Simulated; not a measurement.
Entries from a set of simulations; values are calculated unless marked as measured.

```
Electron–phonon scattering in CoPtO2 (R-3m)
1.0
     1.42666    0.82368    5.97219
    -1.42666    0.82368    5.97219
     0.00000   -1.64737    5.97219
Co Pt O
1 1 2
Direct
  0.50000 0.50000 0.50000
  0.00000 0.00000 0.00000
  0.88763 0.88763 0.88763
  0.11237 0.11237 0.11237
# method: DFT PBE, scalar-relativistic, plane waves, PAW
# program: unnamed code
# settings of one run: cutoff 420 eV, 9×9×9 k-mesh, Methfessel-Paxton occupations, smearing width 0.2 eV, 18×18×18 scattering mesh, 3×3×3 q-mesh
# cost: 6 runs, 47 min in all on 4 threads of Arm Neoverse V2, shared host (the runs of this entry)
# notes: This run has no spin polarisation although its electron count is odd. The resistivity is not converged: the component that moves most changes by 80 % between the two finest meshes at 300 K. No spin–orbit coupling, which matters for Pt. In the run quoted no mode is imaginary at the wavevectors of the 3×3×3 mesh; wavevectors off that mesh are interpolated. Only scattering by harmonic phonons counts; impurities, grain boundaries and thermal expansion are left out.
# run: PBE, q 3×3×3, k 9×9×9, scattering 18×18×18
# coupling constant λ: 0.0632
# log mean phonon energy ħω_log: 16.1 meV
# states at the Fermi level: 0.179 states/eV/spin/cell
# resistivity at 300 K: 3.40, 3.40, 248 μΩ cm (xx, yy, zz)
# Drude plasma energy: 5.04, 5.04, 0.332 eV (xx, yy, zz)
# resistivity times mean free path: 17.6, 17.6, 1517 × 10⁻¹⁶ Ω m² (xx, yy, zz)
# change between its two finest scattering meshes: λ 31 %, resistivity at 300 K 80 %
# time of that run: 40 min
```

[Logs are printed without paths, hosts, clocks, repeated set-up lines and the standing remarks that a program may print on its own settings, such as how far it seeks lower states.]

[Hosts, paths, dates, database ids (printed as entryN), source tags and the programs' standing remarks are cut or masked in the printed files.]
